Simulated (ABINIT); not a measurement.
# FeS2 (Marcasite): G0W0 with ABINIT, start to end, part 3 of 3

Aim: the G0W0 gap of FeS2 (Marcasite) on PBE, step by step.

ABINIT 10.8.3; PBE and many-body steps on it, plane waves. Known limits of the many-body steps: not at the basis limit; no spin polarisation; d states lean on the start; coarse k mesh.

So far. Step 3 (Bands along the symmetry lines): The gap is 0.787 eV, −0.050 eV from the run before at this level. Step 4 (Empty states on the mesh, 4×2×4 mesh, 73 bands): On this mesh the gap is 0.829 eV.

The database entry behind the starting cell differs from later determinations by our own check (an axis about 0.6 % short against later determinations), so it need not match the best structure at ambient conditions.

## (5) Screening, 4×2×4 mesh, 67 bands, screening to 98 eV

The RPA dielectric matrix is built and inverted for each q.

This step: RPA screening on PBE, plane waves, norm-conserving pseudopotentials.

run.abi reads:

```
acell 3*1.0 Angstrom
rprim 
  4.440000000000 0.000000000000 0.000000000000
  0.000000000000 5.390000000000 0.000000000000
  0.000000000000 0.000000000000 3.370000000000
ntypat 2
znucl 26 16
natom 6
typat 1 1 2 2 2 2
xred 
  0.000000000000 0.000000000000 0.000000000000
  0.500000000000 0.500000000000 0.500000000000
  0.203000000000 0.375000000000 0.000000000000
  0.297000000000 0.875000000000 0.500000000000
  0.797000000000 0.625000000000 0.000000000000
  0.703000000000 0.125000000000 0.500000000000
pp_dirpath "pseudos"
pseudos "Fe.upf, S.upf"
ecut 41
ngkpt 4 2 4
nshiftk 1
shiftk 0 0 0
kptopt 1
chksymbreak 0
istwfk *1
occopt 1
irdwfk 1
optdriver 3
nband 67
ecuteps 3.6
inclvkb 2
awtr 1
symchi 1
indata_prefix "in"
outdata_prefix "out"
tmpdata_prefix "tmp"
```

Started as:

```sh
$ OMP_NUM_THREADS=1 mpirun -n 8 abinit run.abi > log
```

Numbers of over 12 decimals in the logs are rounded to 6 here.

Log:

```text
.Version 10.8.3 of ABINIT. v10.8.2 released Aug 2026.

 Symmetries : space group Pn n m (# 58); Bravais oP (primitive ortho.)
[... echo of the input left out ...]
== DATASET  1 ==================================================================
-   mpi_nproc: 8, omp_nthreads: 1 (-1 if OMP is not activated)

--- !DatasetInfo
iteration_state: {dtset: 1, }
dimensions: {natom: 6, nkpt: 18, mband: 67, nsppol: 1, nspinor: 1, nspden: 1, mpw: 6852, }
cutoff_energies: {ecut:  41.0, pawecutdg:  -1.0, }
electrons: {nelect:   5.60000000E+01, charge:   0.00000000E+00, occopt:   1.00000000E+00, tsmear:   1.00000000E-02, }

 SCREENING: Calculation of the susceptibility and dielectric matrices

 Based on a program developped by R.W. Godby, V. Olevano, G. Onida, and L. Reining.
 Incorporated in ABINIT by V. Olevano, G.-M. Rignanese, and M. Torrent.
.Using double precision arithmetic ; gwpc =  8

[... cell and pseudopotentials left out ...]
--------------------------------------------------------------------------------

 ==== K-mesh for the wavefunctions ====
 Number of points in the irreducible wedge :    18
[... list of points left out ...]
 Together with  8 symmetry operations and time-reversal symmetry
 yields    32 points in the full Brillouin Zone.

 ==== Q-mesh for the screening function ====
 Number of points in the irreducible wedge :    18
[... list of points left out ...]
 Together with  8 symmetry operations and time-reversal symmetry
 yields    32 points in the full Brillouin Zone.

 setmesh: FFT mesh size selected  =    32x   40x   24
          total number of points  =        30720

 vcoul_init : cutoff-mode = AUXILIARY_FUNCTION
 q-points for optical limit:   1
     1)      0.000010    0.000020    0.000030

- screening: taking advantage of time-reversal symmetry
- Maximum band index for partially occupied states nbvw = 28
- Remaining bands to be divided among processors   nbcw = 39
- Number of bands treated by each node ~4

 Number of electrons calculated from density =   56.0000; Expected =   56.0000
 average of density, n =  0.102894
 r_s =    1.3239
 omega_plasma =   30.9422 [eV]

 calculating chi0 at frequencies [eV] :
  1    0.000000E+00    0.000000E+00
  2    0.000000E+00    3.094215E+01

--------------------------------------------------------------------------------
  q-point number  1        q = ( 0.000000, 0.000000, 0.000000) [r.l.u.]
--------------------------------------------------------------------------------
[... chi0 elements left out ...]
 For q-point:  0.000010 0.000020 0.000030
  dielectric constant =  19.4535
  dielectric constant without local fields =  20.0482

  Average fulfillment of the sum rule on Im[epsilon] for q-point    1 :     33.11  [%]
[... wings left out ...]
  q-point number  2        q = ( 0.250000, 0.000000, 0.000000) [r.l.u.]
--------------------------------------------------------------------------------
[... chi0 elements left out ...]
  Average fulfillment of the sum rule on Im[epsilon] for q-point    2 :     47.51  [%]

 [... 16 further q-points ...]
```

It took 63 s on 8 MPI ranks of Intel Xeon 6975P-C (Granite Rapids), shared host; peak memory 3.4 GiB.

Numbers from this step:

- ε∞ with local fields, on this mesh, along the program's q direction: 19.45
- the same without local fields: 20.05
- plasma frequency: 30.94 eV
- plane waves in the screening matrix: 179

Local fields lower ε∞ by 3 %. On a Γ-centred mesh this coarse the value itself is usually too large, while a short band sum pulls it down.

## (6) Self-energy, 4×2×4 mesh, 67 bands, screening to 98 eV

The self-energy is evaluated for the states that the input lists, and the levels follow from it, in one-shot runs by the linearised quasiparticle equation.

This step: G0W0 on PBE, plane waves, norm-conserving pseudopotentials.

Changes to run.abi since step 5:

```diff
@@ -27,8 +27,19 @@
 irdwfk 1
-optdriver 3
+optdriver 4
 nband 67
+gwcalctyp 0
+ecutsigx 41
+symsigma 1
+nkptgw 3
+kptgw 
+  0.2500000000 0.0000000000 0.2500000000
+  0.0000000000 0.5000000000 0.5000000000
+  0.0000000000 0.0000000000 0.0000000000
+bdgw 
+  27 30
+  27 30
+  27 30
 ecuteps 3.6
-inclvkb 2
-awtr 1
-symchi 1
+irdscr 1
+ppmodel 1
 indata_prefix "in"
```

Log:

```text
.Version 10.8.3 of ABINIT. v10.8.2 released Aug 2026.

 Symmetries : space group Pn n m (# 58); Bravais oP (primitive ortho.)
[... echo of the input left out ...]
== DATASET  1 ==================================================================
-   mpi_nproc: 8, omp_nthreads: 1 (-1 if OMP is not activated)

--- !DatasetInfo
iteration_state: {dtset: 1, }
dimensions: {natom: 6, nkpt: 18, mband: 67, nsppol: 1, nspinor: 1, nspden: 1, mpw: 6852, }
cutoff_energies: {ecut:  41.0, pawecutdg:  -1.0, }
electrons: {nelect:   5.60000000E+01, charge:   0.00000000E+00, occopt:   1.00000000E+00, tsmear:   1.00000000E-02, }

 SIGMA: Calculation of the GW corrections

 Based on a program developped by R.W. Godby, V. Olevano, G. Onida, and L. Reining.
 Incorporated in ABINIT by V. Olevano, G.-M. Rignanese, and M. Torrent.
.Using double precision arithmetic ; gwpc =  8

[... cell and pseudopotentials left out ...]
--------------------------------------------------------------------------------

 ==== K-mesh for the wavefunctions ====
 Number of points in the irreducible wedge :    18
[... list of points left out ...]
 Together with  8 symmetry operations and time-reversal symmetry
 yields    32 points in the full Brillouin Zone.

 ==== Q-mesh for screening function ====
 Number of points in the irreducible wedge :    18
[... list of points left out ...]
 Together with  8 symmetry operations and time-reversal symmetry
 yields    32 points in the full Brillouin Zone.

 vcoul_init : cutoff-mode = AUXILIARY_FUNCTION
 q-points for optical limit:   1
     1)      0.000010    0.000020    0.000030
 setmesh: FFT mesh size selected  =    50x   60x   40
          total number of points  =       120000

 Number of electrons calculated from density =   56.0000; Expected =   56.0000
 average of density, n =  0.102894
 r_s =    1.3239
 omega_plasma =   30.9422 [eV]

 === KS Band Gaps ===
  >>>> For spin  1
   Minimum direct gap =   1.1713 [eV], located at k-point      :   0.0000  0.5000  0.5000
   Fundamental gap    =   0.8286 [eV], Top of valence bands at :   0.2500  0.0000  0.2500
                                       Bottom of conduction at :   0.0000  0.5000  0.5000
 SIGMA fundamental parameters:
 PLASMON POLE MODEL  1
 number of plane-waves for SigmaX                 6807
 number of plane-waves for SigmaC and W            179
 number of plane-waves for wavefunctions          6807
 number of bands                                    67
 number of independent spin polarizations            1
 number of spinorial components                      1
 number of k-points in IBZ                          18
 number of q-points in IBZ                          18
 number of symmetry operations                       8
 number of k-points in BZ                           32
 number of q-points in BZ                           32
 number of frequencies for dSigma/dE                 9
 frequency step for dSigma/dE [eV]                0.25
 number of omega for Sigma on real axis              0
 max omega for Sigma on real axis  [eV]           0.00
 zcut for avoiding poles [eV]                     0.10

 EPSILON^-1 parameters (SCR file):
 dimension of the eps^-1 matrix on file            179
 dimension of the eps^-1 matrix used               179
 number of plane-waves for wavefunctions          6807
 number of bands                                    67
 number of q-points in IBZ                          18
 number of frequencies                               2
 number of real frequencies                          1
 number of imag frequencies                          1

 matrix elements of self-energy operator (all in [eV])

 Perturbative Calculation

--- !SelfEnergy_ee
iteration_state: {dtset: 1, }
kpoint     : [   0.250,    0.000,    0.250, ]
spin       : 1
KS_gap     :    1.298
QP_gap     :    1.568
Delta_QP_KS:    0.270
data: !SigmaeeData |
     Band     E0 <VxcDFT>   SigX SigC(E0)      Z dSigC/dE  Sig(E)    E-E0       E
       27   9.233 -24.875 -29.276   5.960   0.717  -0.395 -23.757   1.118  10.351
       28   9.435 -25.348 -29.749   6.002   0.717  -0.395 -24.201   1.148  10.583
       29  10.734 -23.794 -17.869  -3.991   0.733  -0.365 -22.376   1.418  12.151
       30  11.092 -23.729 -18.619  -3.229   0.733  -0.365 -22.351   1.378  12.470

--- !SelfEnergy_ee
iteration_state: {dtset: 1, }
kpoint     : [   0.000,    0.500,    0.500, ]
spin       : 1
KS_gap     :    1.171
QP_gap     :    1.505
Delta_QP_KS:    0.334
data: !SigmaeeData |
     Band     E0 <VxcDFT>   SigX SigC(E0)      Z dSigC/dE  Sig(E)    E-E0       E
       27   9.093 -27.107 -32.630   7.288   0.699  -0.430 -25.873   1.234  10.327
       28   9.093 -27.107 -32.630   7.288   0.699  -0.430 -25.873   1.234  10.327
       29  10.264 -26.782 -21.223  -3.375   0.718  -0.393 -25.214   1.568  11.832
       30  10.264 -26.782 -21.223  -3.375   0.718  -0.393 -25.214   1.568  11.832

--- !SelfEnergy_ee
iteration_state: {dtset: 1, }
kpoint     : [   0.000,    0.000,    0.000, ]
spin       : 1
KS_gap     :    1.658
QP_gap     :    1.209
Delta_QP_KS:   -0.449
data: !SigmaeeData |
     Band     E0 <VxcDFT>   SigX SigC(E0)      Z dSigC/dE  Sig(E)    E-E0       E
       27   8.678 -26.408 -30.502   5.861   0.704  -0.421 -25.164   1.244   9.921
       28   8.927 -25.539 -27.685   3.869   0.717  -0.395 -24.304   1.235  10.162
       29  10.585 -13.297  -9.661  -2.642   0.791  -0.265 -12.511   0.786  11.371
       30  10.849 -26.694 -22.250  -2.350   0.719  -0.391 -25.188   1.506  12.355

== END DATASET(S) ==============================================================
================================================================================

 -outvars: echo values of variables after computation  --------
           etotal      0.0000000000E+00
            nband          67
             nkpt          18
          spgroup          58
 [... the other variables as echoed above ...]

 Calculation completed.
```

Elapsed: 7.8 s, on 8 MPI ranks; peak memory 2.4 GiB.

This step gave:

```yaml
g0w0_gap_on_the_points_computed: 0.7880 eV
starting_gap_on_the_mesh: 0.8286 eV
k_of_the_valence_top: 0.25, 0, 0.25
k_of_the_conduction_bottom: 0, 0, 0
z_at_the_valence_top: 0.717
z_at_the_conduction_bottom: 0.791
least_direct_g0w0_gap_on_the_computed_points: 1.209 eV
```

The gap on the mesh goes from 0.83 eV to 0.79 eV, a correction of −0.04 eV.

Limits: finite bands, cutoff and mesh; no spin polarisation; d states lean on the start; coarse k mesh. v1 is the top filled band, c1 the lowest empty one. The levels before and after the correction (eV, zero at the valence-band top of each column):

```csv
,conduction bottom,valence top
Kohn-Sham,0.83,0.00
G0W0,0.79,0.00
```

```csv
,level,energy (eV)
Kohn-Sham,(0.25 0 0.25) v2,-0.202
Kohn-Sham,(0.25 0 0.25) v1,0.000
Kohn-Sham,(0.25 0 0.25) c1,1.298
Kohn-Sham,(0.25 0 0.25) c2,1.657
Kohn-Sham,Γ v2,-0.758
Kohn-Sham,Γ v1,-0.508
Kohn-Sham,Γ c1,1.150
Kohn-Sham,Γ c2,1.414
G0W0,(0.25 0 0.25) v2,-0.232
G0W0,(0.25 0 0.25) v1,0.000
G0W0,(0.25 0 0.25) c1,1.568
G0W0,(0.25 0 0.25) c2,1.887
G0W0,Γ v2,-0.662
G0W0,Γ v1,-0.421
G0W0,Γ c1,0.788
G0W0,Γ c2,1.772
```

## (7) Where the time went

Times are wall times on 8 MPI ranks of Intel Xeon 6975P-C (Granite Rapids), shared host, good to a factor of about two.

```csv
step,time,share,memory (GiB)
ground state,69 s,29 %,0.9
bands along the symmetry lines,65 s,27 %,0.99
empty states on the mesh,33 s,14 %,0.75
screening,63 s,27 %,3.4
self-energy,7.8 s,3 %,2.4
```

## (8) Outcome

```
PBE gap                              : 0.79 eV, indirect
G0W0 gap on the mesh                 : 0.79 eV
G0W0 gap over the zone (rigid shift) : 0.75 eV
GW settings                          : 4×2×4 mesh, 67 bands, screening to 98 eV, Godby-Needs plasmon pole
known limits                         : not at the basis limit; no spin polarisation; d states lean on the start; coarse k mesh
```

What this shows: G0W0 moves the gap on the mesh from 0.83 eV to 0.79 eV (−0.04 eV), with Z of 0.72 and 0.79 at the edges. The mesh misses the band edges by 0.04 eV in all; a rigid shift gives 0.75 eV for the zone. Local fields lower the RPA ε∞ on this mesh from 20.05 to 19.45; a Γ-centred mesh this coarse tends to raise both, most where the direct gap is narrow, while a short band sum lowers them. Only 3 of the mesh's irreducible points were corrected, so a valley elsewhere could overtake. Bands and cutoff are finite, so the gap is not at the basis limit. The miss can reach some tenths of an eV and take either sign; the mesh is an error of its own. In the G0W0 run levels were corrected at 3 k points alone, so a gap called «on the mesh» is the least over those, and an edge elsewhere would be missed. The 4×2×4 mesh is coarse for this cell, which bears on the long-range parts of exchange and screening. The runs have no spin polarisation. For a closed low-spin shell that is the natural state; where a d or f shell is open it is a constraint, and the gap is then not the crystal's own. With d states at the gap, one-shot GW leans hard on its start.

[Paths, hosts, dates, memory and timing lines, banners, echoed tables and standing remarks are left out of the program output.]

[Logs are printed without paths, hosts, clocks, repeated set-up lines and the standing remarks that a program may print on its own settings, such as how far it seeks lower states.]

[Runs of the session that timed out or met a known fault of the program may be left out.]

[Hosts, paths, dates, database ids (printed as entryN), source tags and the programs' standing remarks are cut or masked in the printed files.]

[G0W0 gaps are taken among the corrected bands and points alone; a level outside them can change the order at an edge.]

[Where the unnamed code stands beside ABINIT at settings called matched, ABINIT's density can come from a denser mesh and the files from another edition; pairs whose starting gaps differed by over 0.03 eV were left out, so agreement reads better than it is.]
